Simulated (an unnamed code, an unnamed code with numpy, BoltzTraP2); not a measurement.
# Band extrema and thermoelectric coefficients of RaF2, part 2 of 3

Aim: where do the bands of RaF2 have their extrema, how heavy are electrons and holes, and what Seebeck coefficient follows?

unnamed code; DFT PBE, scalar-relativistic, plane waves, norm-conserving pseudopotentials.

So far. Step 3 (Run at the given cell): At this level the gap is 6.08 eV on the k-mesh of the self-consistent run, which can miss the band edges. Step 4 (Bands over the whole zone): On this path the gap is indirect, 6.06 eV, with the valence top between K and Γ and the conduction bottom at Γ. The least direct gap is 6.23 eV.

The database entry behind the starting cell is an old determination (1936), so it need not match the best structure at ambient conditions.

## 7. Curvature at the band edges

The curvature is taken from levels at small steps around each extremum, in 13 directions and at two step lengths.

Contents of input.yaml:

```yaml
crystal:
  lattice:
    - [0.0, 3.184, 3.184]
    - [3.184, 0.0, 3.184]
    - [3.184, 3.184, 0.0]
  atoms:
    - { symbol: Ra, position: [0.0, 0.0, 0.0] }
    - { symbol: F, position: [0.25, 0.25, 0.25] }
    - { symbol: F, position: [0.75, 0.75, 0.75] }
kpoints:
  mp_grid: { grid: [6, 6, 6] }
hamiltonian:
  xc: pbe
  pseudopotentials: { kind: nc }
scf:
  occupations: { method: gaussian, width: 0.01 }
  n_extra_bands: 9
output:
  eigenvalues: true
  eigenstates:
    kpoints:
      - [0.0, 0.0, 0.0]
      - [0.0, 0.004053995, 0.004053995]
      - [0.004053995, 0.0, 0.004053995]
      - [0.004053995, 0.004053995, 0.0]
      - [0.002866607, 0.002866607, 0.005733214]
      - [-0.002866607, 0.002866607, 0.0]
      - [0.002866607, 0.005733214, 0.002866607]
      - [-0.002866607, 0.0, 0.002866607]
      [... 98 more points cut here ...]
checkpoint:
  read: start.run
  write: ck
  compress: false
  write_wavefunctions: false
  write_every: 100000
```

Started as:

```bash
$ dft run input.yaml --threads 4 --pin off --max-ram 9216MiB --backend cpu --events-out ev --progress --plain --runs-dir out
```

Numbers of over 12 decimals in the logs are rounded to 6 here.

The program printed:

```text
[...]
Crystal: 3 atoms, lattice volume = 64.558 Å³
Basis set: ecut = 1320 eV, 6975 PW (Γ)
Bands: 26, of which v1, the nominal top of the filled ones, is band 17 counted from 1 (16 counted from 0)
Symmetry: 48 space group operations
[...]
k-points: 16 of 216
[...]
SCF iter   3: F=-5227.711719 eV  HF=-5227.711719 eV  |F-HF|=6.64e-11  |Δ(HF+E_count)|=  1.64e-10  Δρ=9.31e-7  dr2=2.21e-10  ethr=1.95e-12  ⟨swp⟩=1.1  Hψ=1014  notcnv=0
SCF 1 converged in 3 iterations: F = -5227.711719 eV  dr2 = 2.21e-10
[...]
SCF converged after 3 iterations
Free energy (F): -5227.711719 eV
[...]
Internal energy: -5227.711719 eV  (E = F + TS)
E sigma→0 (E₀):  -5227.711719 eV
Fermi energy:    8.152896 eV
[...]
--- Band table (eV; the first three rows and the last of 16) ---
  k-point 0: bands = [... 13 lower, 3.6903, 4.9693, 4.9693, 4.9693, 11.1949, 14.9389, 14.9389, 17.0486, ... 5 higher]
  k-point 1: bands = [... 13 lower, 3.9755, 4.7788, 4.9621, 4.9621, 11.8625, 14.8404, 14.8404, 16.6332, ... 5 higher]
  k-point 2: bands = [... 13 lower, 4.4267, 4.6019, 4.9782, 4.9782, 13.1707, 14.7426, 14.7426, 15.5061, ... 5 higher]
  k-point 15: bands = [... 13 lower, 4.7644, 4.7947, 4.8539, 4.9218, 12.5766, 14.9468, 15.6403, 16.2102, ... 5 higher]
```

It took 11 s on 4 threads of Arm Neoverse V2, shared host; peak memory 0.77 GiB.

This step gave:

```
gap                             : 6.056 eV
least direct gap at the extrema : 6.226 eV
```

Principal masses from central differences at 0.008 and 0.03 1/Å; none where several bands meet, where no mass tensor could be fitted or where the gap at the point is too small for a parabola. Band extrema:

```
      band     point  k1      k2       k3  valleys in the zone  degeneracy  E - E_VBM (eV)  direct gap there (eV)  m1 (m_e)  m2 (m_e)  m3 (m_e)  DOS mass of one valley (m_e)  conductivity mass (m_e)  non-parabolicity (1/eV)
conduction         Γ   0       0        0                    1           1           6.056                  6.226     0.417     0.417     0.417                         0.417                    0.417                        -
   valence  Γ-K 0.65   0  0.2439  -0.2439                   12           1               0                   8.12      2.49      3.08      7.71                           3.9                     3.51                        -
```

Cartesian directions of the cell. Directional masses, by row:

```
      band     point  branch from the edge  offset from the edge (eV)  m along 100 (m_e)  m along 010 (m_e)  m along 001 (m_e)  m along 110 (m_e)  m along 101 (m_e)  m along 011 (m_e)  m along 111 (m_e)
conduction         Γ                     1                          0              0.417              0.417              0.417              0.417              0.417              0.417              0.417
   valence  Γ-K 0.65                     1                          0               3.08               3.77               3.77               3.39               3.39               7.72               5.14
```

The band alignment (eV, zero at the valence-band maximum):

```
                  energy (eV)
    conduction Γ         6.06
valence Γ-K 0.65         0.00
```

The refined gap is 6.056 eV, 28 meV under the value on the ground-state mesh, which misses an extremum. Spin–orbit coupling is left out, and with these heavy atoms it can move the edges and change the masses.

## 8. Transport from the interpolated bands

Boltzmann transport with one relaxation time: doping only moves the chemical potential, and τ drops out of the Seebeck and Hall coefficients.

This step: DFT PBE, scalar-relativistic, plane waves, norm-conserving pseudopotentials (unnamed code with numpy post-processing).

This step gave:

| Item | Value |
| --- | --- |
| hole density-of-states mass at 300 K | 23.9 m_e, all valleys |
| electron density-of-states mass at 300 K | 0.415 m_e, all valleys; rough where light |
| gap used | 6.056 eV |

Rigid bands, constant relaxation time; rows that the mesh does not resolve are left out; x, y and z agree. Transport, by row, the first 40 of 47 rows:

```
T (K)  doping (cm^-3, + holes)  mu - E_VBM (eV)  S x (uV/K)  sigma/tau x (1/(Ω m s))  kappa_e/tau x (W/(m K s))  S² sigma/tau x (W/(m K² s))  R_H, B along z (cm³/C)  Lorenz number (1e-8 V²/K²)  conductivity mass (m_e)  minority/majority carriers  mean S with tau ~ 1/DOS (uV/K)
  200                 -1.00e21            6.837       -11.6                  5.39e19                    2.56e14                       7.26e9                -0.00617                        2.38                    0.523                   4.10e-172                            -3.4
  200                 -3.00e20            6.428       -17.7                  1.83e19                    8.87e13                       5.72e9                 -0.0208                        2.42                    0.462                   5.20e-162                              -7
  200                 -1.00e20            6.239       -40.2                  6.43e18                    3.04e13                      1.04e10                 -0.0623                        2.36                    0.438                   9.20e-157                             -25
  200                 -3.00e19            6.136       -82.2                  1.97e18                    8.76e12                      1.33e10                  -0.208                        2.22                    0.429                   1.20e-153                           -57.7
  200                 -3.00e18            6.058        -240                  2.02e17                    7.67e11                      1.17e10                   -2.06                        1.89                    0.417                   1.10e-150                          -198.2
  200                 -1.00e18            6.036      -330.7                  6.76e16                    2.51e11                       7.39e9                   -6.18                        1.86                    0.417                   1.20e-149                          -286.1
  200                 -1.00e17            5.995      -527.3                  6.76e15                    2.49e10                       1.88e9                   -61.9                        1.84                    0.417                   1.30e-147                          -481.3
  200                  1.00e17           0.1655        1045                  6.82e14                     2.06e9                       7.44e8                    53.9                        1.51                     4.13                   1.30e-147                           995.7
  200                  1.00e18           0.1258       846.6                  6.82e15                    2.06e10                       4.88e9                    5.39                        1.51                     4.13                   1.30e-149                           797.3
  200                  3.00e18           0.1069         752                  2.04e16                    6.19e10                      1.16e10                     1.8                        1.51                     4.14                   1.50e-150                           702.7
  200                  1.00e19           0.0861       648.2                  6.81e16                    2.06e11                      2.86e10                   0.539                        1.51                     4.14                   1.30e-151                             599
  200                  3.00e19           0.0671       553.6                  2.04e17                    6.19e11                      6.26e10                    0.18                        1.51                     4.14                   1.40e-152                           504.5
  200                  1.00e20           0.0461       450.2                  6.81e17                    2.06e12                      1.38e11                  0.0539                        1.51                     4.14                   1.30e-153                           401.3
  200                  3.00e20           0.0265       356.2                  2.04e18                    6.18e12                      2.59e11                  0.0179                        1.52                     4.15                   1.40e-154                           308.2
  200                  1.00e21           0.0033       254.7                  6.74e18                    2.06e13                      4.37e11                 0.00535                        1.53                     4.18                   1.10e-155                           209.3
  300                 -1.00e21            6.836       -13.9                  5.34e19                    3.87e14                      1.03e10                -0.00622                        2.41                    0.527                   4.20e-115                            -5.1
  300                 -3.00e20            6.427       -28.7                  1.83e19                    1.32e14                      1.51e10                 -0.0208                         2.4                    0.463                   1.00e-107                           -12.8
  300                 -1.00e20            6.237       -58.4                  6.41e18                    4.42e13                      2.19e10                 -0.0624                         2.3                     0.44                   5.00e-104                           -37.2
  300                 -3.00e19            6.132      -116.7                  1.97e18                    1.24e13                      2.68e10                  -0.208                        2.11                     0.43                   9.50e-102                           -84.8
  300                 -1.00e19            6.079      -192.8                  6.65e17                    3.88e12                      2.47e10                   -0.62                        1.94                    0.424                   2.20e-100                          -154.2
  300                 -3.00e18            6.039      -289.3                  2.01e17                    1.12e12                      1.68e10                   -2.07                        1.87                    0.421                    3.40e-99                          -246.5
  300                 -1.00e18            6.008      -381.9                  6.70e16                    3.71e11                       9.76e9                    -6.2                        1.85                    0.421                    3.40e-98                          -337.5
  300                 -1.00e17            5.947      -579.3                  6.70e15                    3.69e10                       2.25e9                     -62                        1.83                    0.421                    3.60e-96                          -534.2
  300                  1.00e17           0.2659        1084                  6.11e14                     2.23e9                       7.18e8                      53                        1.22                     4.61                    3.60e-96                            1042
  300                  1.00e18           0.2064       885.5                  6.11e15                    2.23e10                       4.79e9                     5.3                        1.22                     4.61                    3.60e-98                           843.6
  300                  3.00e18            0.178       790.8                  1.83e16                    6.69e10                      1.15e10                    1.77                        1.22                     4.61                    4.00e-99                           748.9
  300                  1.00e19           0.1468       687.1                  6.11e16                    2.23e11                      2.88e10                    0.53                        1.22                     4.61                   3.60e-100                           645.2
  300                  3.00e19           0.1184       592.4                  1.83e17                    6.69e11                      6.43e10                   0.177                        1.22                     4.61                   4.00e-101                           550.6
  300                  1.00e20            0.087       488.7                  6.10e17                    2.23e12                      1.46e11                   0.053                        1.22                     4.62                   3.60e-102                           447.1
  300                  3.00e20           0.0581       394.3                  1.82e18                    6.68e12                      2.84e11                  0.0176                        1.22                     4.63                   3.90e-103                             353
  300                  1.00e21           0.0251       291.2                  6.01e18                    2.22e13                      5.10e11                 0.00527                        1.23                     4.69                   3.20e-104                           251.2
  400                 -1.00e21            6.835       -17.8                  5.33e19                    5.15e14                      1.69e10                -0.00623                        2.42                    0.529                    3.60e-86                            -6.8
  400                 -3.00e20            6.426       -38.3                  1.82e19                    1.73e14                      2.68e10                 -0.0208                        2.37                    0.463                    1.70e-80                           -18.5
  400                 -1.00e20            6.234       -76.2                  6.39e18                    5.69e13                      3.71e10                 -0.0624                        2.23                    0.441                    1.30e-77                           -49.7
  400                 -3.00e19            6.125      -145.1                  1.96e18                    1.59e13                      4.12e10                  -0.208                        2.04                    0.432                    1.10e-75                          -108.7
  400                 -1.00e19            6.066      -226.7                  6.60e17                    5.06e12                      3.39e10                  -0.622                        1.92                    0.427                    1.80e-74                          -185.3
  400                 -3.00e18            6.016      -325.5                  1.99e17                    1.48e12                      2.11e10                   -2.07                        1.86                    0.425                    2.40e-73                          -281.5
  400                 -1.00e18            5.976      -418.8                  6.64e16                    4.91e11                      1.16e10                   -6.21                        1.85                    0.425                    2.40e-72                          -373.8
  400                 -1.00e17            5.896      -616.5                  6.64e15                    4.89e10                       2.52e9                   -62.1                        1.84                    0.424                    2.40e-70                          -571.2
  400                  1.00e17           0.3707        1107                  5.39e14                     2.14e9                       6.60e8                    51.9                       0.992                     5.23                    2.40e-70                            1073
```

Mean of the diagonal. Table of Seebeck coefficient by p-type doping:

```
p-type doping (cm^-3)  200 K (μV/K)  300 K (μV/K)  400 K (μV/K)
               1.0e17          1045          1084          1107
               1.0e18           847           886           908
               3.0e18           752           791           814
               1.0e19           648           687           710
               3.0e19           554           592           615
               1.0e20           450           489           512
               3.0e20           356           394           417
               1.0e21           255           291           313
```

The density of states has structure finer than the step of the table below, so its rows give means over 0.2 eV, whole bins alone (the curve runs from -1.5 to 7.54 eV). Peaks (eV: height): -1.02: 9.91, -0.90: 9.16, -0.34: 11.8, -0.10: 20.7.

The density of states by energy, zero at the valence-band maximum; means over each step:

energy (eV), density of states (states/eV/cell) and a bar:
```
     -1.4        2.3 #####
     -1.2        5.7 ############
     -1.0        8.2 #################
     -0.8        7.9 #################
     -0.6        7.1 ###############
     -0.4        8.3 ##################
     -0.2       14.1 ##############################
      0.0        6.3 #############
      0.2        0.0 
      0.4        0.0 
      0.6        0.0 
      0.8        0.0 
      1.0        0.0 
      1.2        0.0 
      1.4        0.0 
      1.6        0.0 
      1.8        0.0 
      2.0        0.0 
      2.2        0.0 
      2.4        0.0 
      2.6        0.0 
      2.8        0.0 
      3.0        0.0 
      3.2        0.0 
      3.4        0.0 
      3.6        0.0 
      3.8        0.0 
      4.0        0.0 
      4.2        0.0 
      4.4        0.0 
      4.6        0.0 
      4.8        0.0 
      5.0        0.0 
      5.2        0.0 
      5.4        0.0 
      5.6        0.0 
      5.8        0.0 
      6.0        0.0 
      6.2        0.0 
      6.4        0.1 
      6.6        0.1 
      6.8        0.1 
      7.0        0.2 
      7.2        0.3 #
      7.4        1.3 ###
```

Settings: bands on 12×12×12 points, 491 star functions (5 a point), sums on 77×77×77; no shift of the gap.

The thermal density-of-states mass of electrons, 0.41 mₑ, agrees with 0.42 mₑ from the curvature and the valley count.

(Part 2 of 3 ends here.)

[Launcher and loader lines and one remark on files are left out of these logs.]

[Logs are printed without paths, hosts, clocks, repeated set-up lines and the standing remarks that a program may print on its own settings, such as how far it seeks lower states.]

[Hosts, paths, dates, database ids (printed as entryN), source tags and the programs' standing remarks are cut or masked in the printed files.]
